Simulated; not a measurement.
# NiH2S2 (model structure) sheet: optical absorption

Aim: how much light one layer of NiH2S2 (model structure) absorbs, and at which energies. The cell was made here by substitution or stacking, whether or not such a phase is known.

Calculated with an electronic-structure code; DFT, PBE, plane-wave PAW, default files, scalar-relativistic, independent-particle optical response without local fields.

Most raw output is cut from this account.

## (1) The structure

The cell holds 5 atoms: 1 Ni, 2 S and 2 H. Its edges and angles: a = 3.851 Å, b = 3.851 Å, c = 33.521 Å, α = 90.0°, β = 90.0°, γ = 60.4°. All O replaced by S in a single layer of NiH2O2. Vacuum lies along c. The height across the vacuum is the one that the program set for its solve, not the one typed.

## (2) Relaxation

The structure was built or cut out here, so it is relaxed before any spectrum is computed.

This step: DFT, PBE, plane-wave PAW, default files, scalar-relativistic, relaxation.

input.yaml reads:

```yaml
crystal:
  lattice:
    - [3.85100673, 0.0, 0.0]
    - [1.9024472, 3.34827531, 0.0]
    - [0.0, 0.0, 19.98172411]
  atoms:
    - { symbol: Ni, position: [0.33172704, 0.33172704, 0.5], spin: 1.0 }
    - { symbol: S, position: [0.66345408, 0.66345408, 0.43772273] }
    - { symbol: S, position: [0.0, 0.0, 0.56227727] }
    - { symbol: H, position: [0.66348674, 0.66348674, 0.37837114] }
    - { symbol: H, position: [0.99996735, 0.99996735, 0.62162886] }
  periodic: [true, true, false]
magnetization:
  spin_polarized: true
kpoints:
  mp_grid: { grid: [8, 8, 1] }
scf:
  occupations: { method: fermi_dirac, width: 0.05 }
hamiltonian:
  xc: pbe
  pseudopotentials: { kind: paw }
output:
  forces: true
  stress: true
relax:
  f_tol: 0.02
  max_steps: 50
  cell: {}
```

Run with:

```console
$ dft run input.yaml --threads 4 --pin off --max-ram 8192MiB --backend cpu --events-out ev --progress --plain --runs-dir out
```

Elapsed: 47 s, on 4 threads of Intel Xeon Platinum 8488C (Sapphire Rapids), shared host; peak memory 1 GiB; 2.9 min of CPU time.

With the open boundary the program solves in a cell lengthened to 33.5 Å along the normal; volumes below are of that cell.

Step by step:

| step | energy less that of the first step (eV) | largest force component (eV/Å) | volume (Å³) |
| --- | --- | --- | --- |
| 1 | 0.0000 | 7.4994 | 432.23 |
| 2 | -0.9052 | 2.5907 | 428.47 |
| 3 | -1.1861 | 0.7766 | 408.91 |
| 4 | -1.2216 | 0.0487 | 397.56 |
| 5 | -1.2232 | 0.0306 | 394.77 |
| 6 | -1.2234 | 0.0114 | 394.74 |
| 7 | -1.2235 | 0.0039 | 394.59 |
| 8* | -1.2206 | 0.0025 | 394.59 |
| 9 | -1.2207 | 0.0004 | 394.36 |
| 10* | -1.2207 | 0.0004 | 394.36 |

Relaxation steps marked * repeat the geometry before them on a plane-wave basis chosen anew for their cell, so energy and pressure can jump there.

The run keeps the 4 symmetry operations that it works with, so distortions that break them were not tested.

| cell as run | before | after | change |
| --- | --- | --- | --- |
| a (Å) | 3.851 | 3.685 | -4.3 % |
| b (Å) | 3.851 | 3.685 | -4.3 % |
| γ (°) | 60.40 | 60.03 | -0.6 % |

The atoms that moved most (Å, along periodic axes as changes of fractional coordinates times the final cell, across vacuum about the mean position):

| atom | dx | dy | dz | length |
| --- | --- | --- | --- | --- |
| S3 | -0.009 | -0.005 | -0.113 | 0.113 |
| S2 | 0.009 | 0.005 | 0.113 | 0.113 |
| H4 | 0.008 | 0.004 | -0.061 | 0.061 |
| H5 | -0.008 | -0.004 | 0.061 | 0.061 |

Final coordinates:

```xyz
5
Lattice="3.6852 0.0118 0.0000 1.8308 3.1983 0.0000 0.0000 0.0000 33.5214" Properties=species:S:1:pos:R:3
Ni    1.8298    1.0649    9.9909
S     3.6685    2.1349    8.8593
S    -0.0089   -0.0052   11.1224
H     3.6673    2.1342    7.4999
H     5.5082    3.2055   12.4818
```

The relaxation ends with a largest force component of 3.7e-4 eV/Å.

## (3) Ground state and bands

First the ground state: is it a metal or has it a gap?

This step: DFT, PBE, plane-wave PAW, default files, scalar-relativistic, ground state.

The cell differs from the one that the last finished run ended in (c 33.521 → 19.980 Å).

input.yaml reads:

```yaml
crystal:
  lattice:
    - [3.6851582816, 0.0117883687, 0.0]
    - [1.8307653693, 3.1982540063, 0.0]
    - [0.0, 0.0, 19.98]
  atoms:
    - { symbol: Ni, position: [0.331727042, 0.331727042, 0.5], spin: 1.0 }
    - { symbol: S, position: [0.6650673517, 0.6650673517, 0.4433641129] }
    - { symbol: S, position: [-0.0016132677, -0.0016132677, 0.5566358871] }
    - { symbol: H, position: [0.6648541562, 0.6648541562, 0.3753281653] }
    - { symbol: H, position: [0.9985999278, 0.9985999278, 0.6246718347] }
magnetization:
  spin_polarized: true
kpoints:
  mp_grid: { grid: [8, 8, 1] }
  band_path:
    path:
      - [0.0, 0.0, 0.0]
      - [0.33342995, -0.33342995, 0.0]
      - [0.66657005, 0.33342995, 0.0]
      - [0.5, 0.5, 0.0]
      - [0.0, 0.0, 0.0]
    npoints: 15
scf:
  occupations: { method: fermi_dirac, width: 0.05 }
  n_extra_bands: 10
hamiltonian:
  xc: pbe
  pseudopotentials: { kind: paw }
output:
  forces: true
  stress: true
  populations: true
  write_bands: true
  write_density: true
  write_potential: true
  elf: true
  volumetric_format: npy
```

It took 6.7 s on 4 threads; peak memory 0.74 GiB.

This step gave:

* free energy: -7676.0141 eV
* Fermi energy: -0.5139 eV
* gap by band count: 0.2314 eV
* magnetization: 1.970 μB
* absolute magnetization: 2.045 μB
* site moments: 1.310, 0.05940, 0.05940, 0.005934, 0.005934 μB
* electrons: 32
* symmetry operations: 4
* gap on the path: 0.2281 eV

There is a gap, 0.23 eV on the path, so no carriers' term is needed.

Both spins together. The electronic bands at the labelled points (eV, zero at the Fermi level; v1 is the highest filled band, c1 the lowest empty one):

| point | v4 | v3 | v2 | v1 | c1 | c2 | c3 | c4 |
| --- | --- | --- | --- | --- | --- | --- | --- | --- |
| Γ | -1.16 | -1.16 | -0.11 | -0.11 | 1.18 | 1.19 | 1.92 | 2.04 |
| 0.53 of the way | -1.59 | -1.33 | -0.96 | -0.84 | 0.46 | 0.57 | 3.18 | 3.30 |
| X | -1.59 | -1.59 | -1.32 | -1.31 | 0.31 | 0.32 | 4.10 | 4.10 |
| 0.47 of the way | -1.76 | -1.69 | -1.67 | -0.15 | 0.16 | 1.15 | 3.55 | 3.56 |
| A1 | -1.59 | -1.59 | -1.32 | -1.31 | 0.31 | 0.32 | 4.10 | 4.10 |
| 0.47 of the way | -1.65 | -1.59 | -1.51 | -0.79 | 0.26 | 0.62 | 3.85 | 4.02 |
| Y | -1.76 | -1.69 | -1.67 | -0.14 | 0.16 | 1.16 | 3.53 | 3.56 |
| 0.53 of the way | -1.48 | -1.25 | -1.25 | -0.19 | 0.25 | 1.10 | 2.69 | 2.82 |
| Γ | -1.16 | -1.16 | -0.11 | -0.11 | 1.18 | 1.19 | 1.92 | 2.04 |

Spin density in the ca plane at fractional y = 0.665, with atoms of S and H within 0.2 Å of it.

Values in e/Å³, 6 rows by 16 columns, each cell a mean:
```
 0.000  0.000  0.000  0.000  0.000  0.001  0.013  0.051  0.001  0.004  0.007  0.001  0.000  0.000  0.000  0.000
 0.000  0.000  0.000  0.000  0.000  0.003  0.008  0.039  0.014  0.001  0.003  0.001  0.000  0.000  0.000  0.000
 0.000  0.000  0.000  0.000  0.000  0.002  0.011  0.056  0.011  0.002  0.004  0.001  0.000  0.000  0.000  0.000
 0.000  0.000  0.000  0.000  0.000  0.001  0.010  0.033 -0.001  0.004  0.009  0.002  0.000  0.000  0.000  0.000
 0.000  0.000  0.000  0.000  0.000  0.001  0.003  0.002 -0.002  0.002  0.013  0.002  0.000  0.000  0.000  0.000
 0.000  0.000  0.000  0.000  0.000  0.001  0.004  0.005 -0.003  0.003  0.013  0.002  0.000  0.000  0.000  0.000
```
Atoms in or near the plane, at fractional coordinates: S at (0.44, 0.67), H at (0.38, 0.66).

Valence density in the ca plane at fractional y = 0.665, with atoms of S and H within 0.2 Å of it. It is the smooth field of the valence electrons, not physical close to the nuclei.

Values in e/Å³, 6 rows by 16 columns, each cell a mean:
```
0.0 0.0 0.0 0.0 0.0 0.0 0.3 0.7 0.3 0.1 0.1 0.0 0.0 0.0 0.0 0.0
0.0 0.0 0.0 0.0 0.0 0.2 1.1 0.8 0.5 0.1 0.0 0.0 0.0 0.0 0.0 0.0
0.0 0.0 0.0 0.0 0.0 0.1 0.8 0.9 0.5 0.1 0.0 0.0 0.0 0.0 0.0 0.0
0.0 0.0 0.0 0.0 0.0 0.0 0.2 0.5 0.3 0.2 0.1 0.0 0.0 0.0 0.0 0.0
0.0 0.0 0.0 0.0 0.0 0.0 0.0 0.1 0.3 0.4 0.2 0.0 0.0 0.0 0.0 0.0
0.0 0.0 0.0 0.0 0.0 0.0 0.0 0.2 0.2 0.4 0.2 0.0 0.0 0.0 0.0 0.0
```
Atoms in or near the plane, at fractional coordinates: S at (0.44, 0.67), H at (0.38, 0.66).

## (4) Spectrum

The spectrum is a sum over vertical transitions between filled and empty bands at the fixed density, so many empty bands are needed.

This step: DFT, PBE, plane-wave PAW, default files, scalar-relativistic, independent-particle optical response without local fields.

input.yaml, the sections that differ from step 3:

```yaml
kpoints:
  mp_grid: { grid: [8, 8, 1] }
scf:
  occupations: { method: gaussian, width: 0.02 }
output:
  optics:
    e_range: [0, 12]
    de: 0.05
    sigma: 0.15
    nscf_kmesh: { grid: [12, 12, 1] }
    bands: { spectra_wanted_up_to: 12 }
# crystal, magnetization, hamiltonian: as in step 3
```

Elapsed: 36 s, on 4 threads; peak memory 1.7 GiB; 2.3 min of CPU time.

Numbers from this step:

| Property | Result |
| --- | --- |
| magnetization | 2 μB |
| absolute magnetization | 2.076 μB |
| site moments | 1.325, 0.06073, 0.06073, 0.006051, 0.006051 μB |
| static polarisability along x | 3.096 Å |
| onset (0.5 % absorbance, or the direct gap if higher) | 1.498 eV |
| strongest absorbance peak | 6.973 eV |
| peak absorbance | 15.07 % |
| least direct gap on the mesh | 1.498 eV |
| bands summed | 56 |
| spectra valid up to | 16.07 eV |
| program's estimate of the k-sum error in Im epsilon | 0.06 % |
| electrons in the f-sum | 15.14 |

The absorbance of the free sheet, E ∥ x or y by photon energy; read off at these points:

| photon energy (eV) | absorbance of the free sheet, E ∥ x or y (%) |
| --- | --- |
| 1.000 | 0 |
| 1.250 | 0.0181 |
| 1.500 | 1.10 |
| 1.750 | 2.49 |
| 2.000 | 2.16 |
| 2.250 | 3.69 |
| 2.500 | 2.34 |
| 2.750 | 2.89 |
| 3.000 | 4.61 |
| 3.200 | 9.30 |
| 3.250 | 9.24 |
| 3.500 | 7.00 |
| 3.750 | 5.56 |
| 4.000 | 5.19 |
| 4.250 | 5.40 |
| 4.500 | 4.21 |
| 4.750 | 2.35 |
| 5.000 | 1.89 |
| 5.250 | 2.04 |
| 5.500 | 2.86 |
| 5.750 | 5.03 |
| 6.000 | 5.36 |
| 6.250 | 8.78 |
| 6.500 | 11.1 |
| 6.750 | 13.1 |
| 6.950 | 15.0 |
| 7.000 | 15.0 |
| 7.250 | 13.7 |
| 7.500 | 12.1 |
| 7.750 | 11.9 |
| 8.000 | 12.0 |
| 8.250 | 9.36 |
| 8.500 | 8.83 |
| 8.750 | 8.55 |
| 9.000 | 7.91 |
| 9.250 | 9.91 |
| 9.450 | 11.5 |
| 9.500 | 11.4 |
| 9.750 | 9.67 |
| 10.000 | 9.96 |
| 10.250 | 10.7 |
| 10.500 | 11.1 |
| 10.650 | 12.0 |
| 10.750 | 11.7 |
| 11.000 | 10.0 |
| 11.250 | 8.62 |
| 11.500 | 8.33 |
| 11.750 | 8.85 |
| 12.000 | 6.91 |

The Im polarisability per area, E ∥ x or y has structure finer than the step of the table below, so its rows give means over 0.25 eV, whole bins alone (the curve runs from 0 to 12 eV). Peaks (eV: height): 1.700: 2.32, 2.250: 2.68, 3.200: 5.05, 6.950: 4.04, 9.450: 2.18.

The Im polarisability per area, E ∥ x or y by photon energy; means over each step:

| photon energy (eV) | Im polarisability per area, E ∥ x or y (Å) |
| --- | --- |
| 1.00 | 1.0e-4 |
| 1.25 | 0.0689 |
| 1.50 | 1.17 |
| 1.75 | 2.16 |
| 2.00 | 1.86 |
| 2.25 | 2.49 |
| 2.50 | 1.66 |
| 2.75 | 1.68 |
| 3.00 | 2.77 |
| 3.25 | 4.61 |
| 3.50 | 3.41 |
| 3.75 | 2.50 |
| 4.00 | 2.14 |
| 4.25 | 2.10 |
| 4.50 | 1.54 |
| 4.75 | 0.827 |
| 5.00 | 0.612 |
| 5.25 | 0.633 |
| 5.50 | 0.874 |
| 5.75 | 1.40 |
| 6.00 | 1.55 |
| 6.25 | 2.42 |
| 6.50 | 3.05 |
| 6.75 | 3.54 |
| 7.00 | 3.95 |
| 7.25 | 3.47 |
| 7.50 | 2.91 |
| 7.75 | 2.77 |
| 8.00 | 2.64 |
| 8.25 | 2.00 |
| 8.50 | 1.80 |
| 8.75 | 1.68 |
| 9.00 | 1.53 |
| 9.25 | 1.87 |
| 9.50 | 2.10 |
| 9.75 | 1.77 |
| 10.00 | 1.75 |
| 10.25 | 1.82 |
| 10.50 | 1.89 |
| 10.75 | 1.92 |
| 11.00 | 1.60 |
| 11.25 | 1.33 |
| 11.50 | 1.26 |
| 11.75 | 1.27 |

Re polarisability per area, E ∥ x or y against photon energy:

photon energy (eV), Re polarisability per area, E ∥ x or y (Å) and a bar from the least value:
```
     0.00       3.10 #####################
     0.25       3.12 #####################
     0.50       3.18 #####################
     0.75       3.30 ######################
     1.00       3.53 #######################
     1.25       4.03 #########################
     1.50       4.94 ##############################
     1.75       3.59 #######################
     2.00       3.52 #######################
     2.25       2.94 ####################
     2.50       2.53 ##################
     2.75       3.12 #####################
     3.00       4.36 ###########################
     3.25       1.86 ##############
     3.50       0.75 #########
     3.75       0.34 #######
     4.00       0.81 #########
     4.25       0.53 ########
     4.50       0.09 #####
     4.75       0.48 #######
     5.00       1.08 ###########
     5.25       1.57 #############
     5.50       2.10 ################
     5.75       2.28 #################
     6.00       2.41 #################
     6.25       2.88 ####################
     6.50       2.07 ################
     6.75       1.97 ###############
     7.00       0.80 #########
     7.25      -0.01 #####
     7.50      -0.24 ####
     7.75      -0.13 ####
     8.00      -0.68 ##
     8.25      -0.71 #
     8.50      -0.38 ###
     8.75      -0.42 ###
     9.00      -0.12 ####
     9.25       0.19 ######
     9.50      -0.33 ###
     9.75      -0.45 ###
    10.00      -0.32 ###
    10.25      -0.38 ###
    10.50      -0.39 ###
    10.75      -0.82 #
    11.00      -0.99 
    11.25      -0.94 
    11.50      -0.77 #
    11.75      -0.91 
    12.00      -0.93
```

## (5) Outcome

```yaml
gap_on_the_path: 0.228 eV
static_polarisability_along_x: 3.10 Å
onset_0p5_absorbance_or_the_direct_gap_if_higher: 1.50 eV
strongest_absorbance_peak: 6.97 eV
peak_absorbance: 15.1 %
```

At this level (PBE, independent particles) the NiH2S2 sheet has a static in-plane polarisability of 3.10 Å and absorbs 3.7 % of green light at normal incidence. Lines 0.15 eV wide carry a tail of absorption under the direct gap, past the threshold already at 1.42 eV. In the base run the highest peak of the absorbance is 15.1 % of normally incident light, at 6.97 eV (E ∥ x, up to 12 eV). Excitons and phonon-assisted transitions are missing, and so are local fields; PBE gaps are as a rule too small, which pulls the onset down and the polarisability up. In the base run ε includes the program's bounded estimate of what the bands above those summed add. The magnetic state comes from one start and need not be the lowest. In the base run the cell is 20.0 Å high, and the in-plane polarisability is (ε − 1) times that height over 4π; a run in another cell uses its own height.

[Logs are printed without paths, hosts, clocks, repeated set-up lines and the standing remarks that a program may print on its own settings, such as how far it seeks lower states.]

[Hosts, paths, dates, database ids (printed as entryN), source tags and the programs' standing remarks are cut or masked in the printed files.]
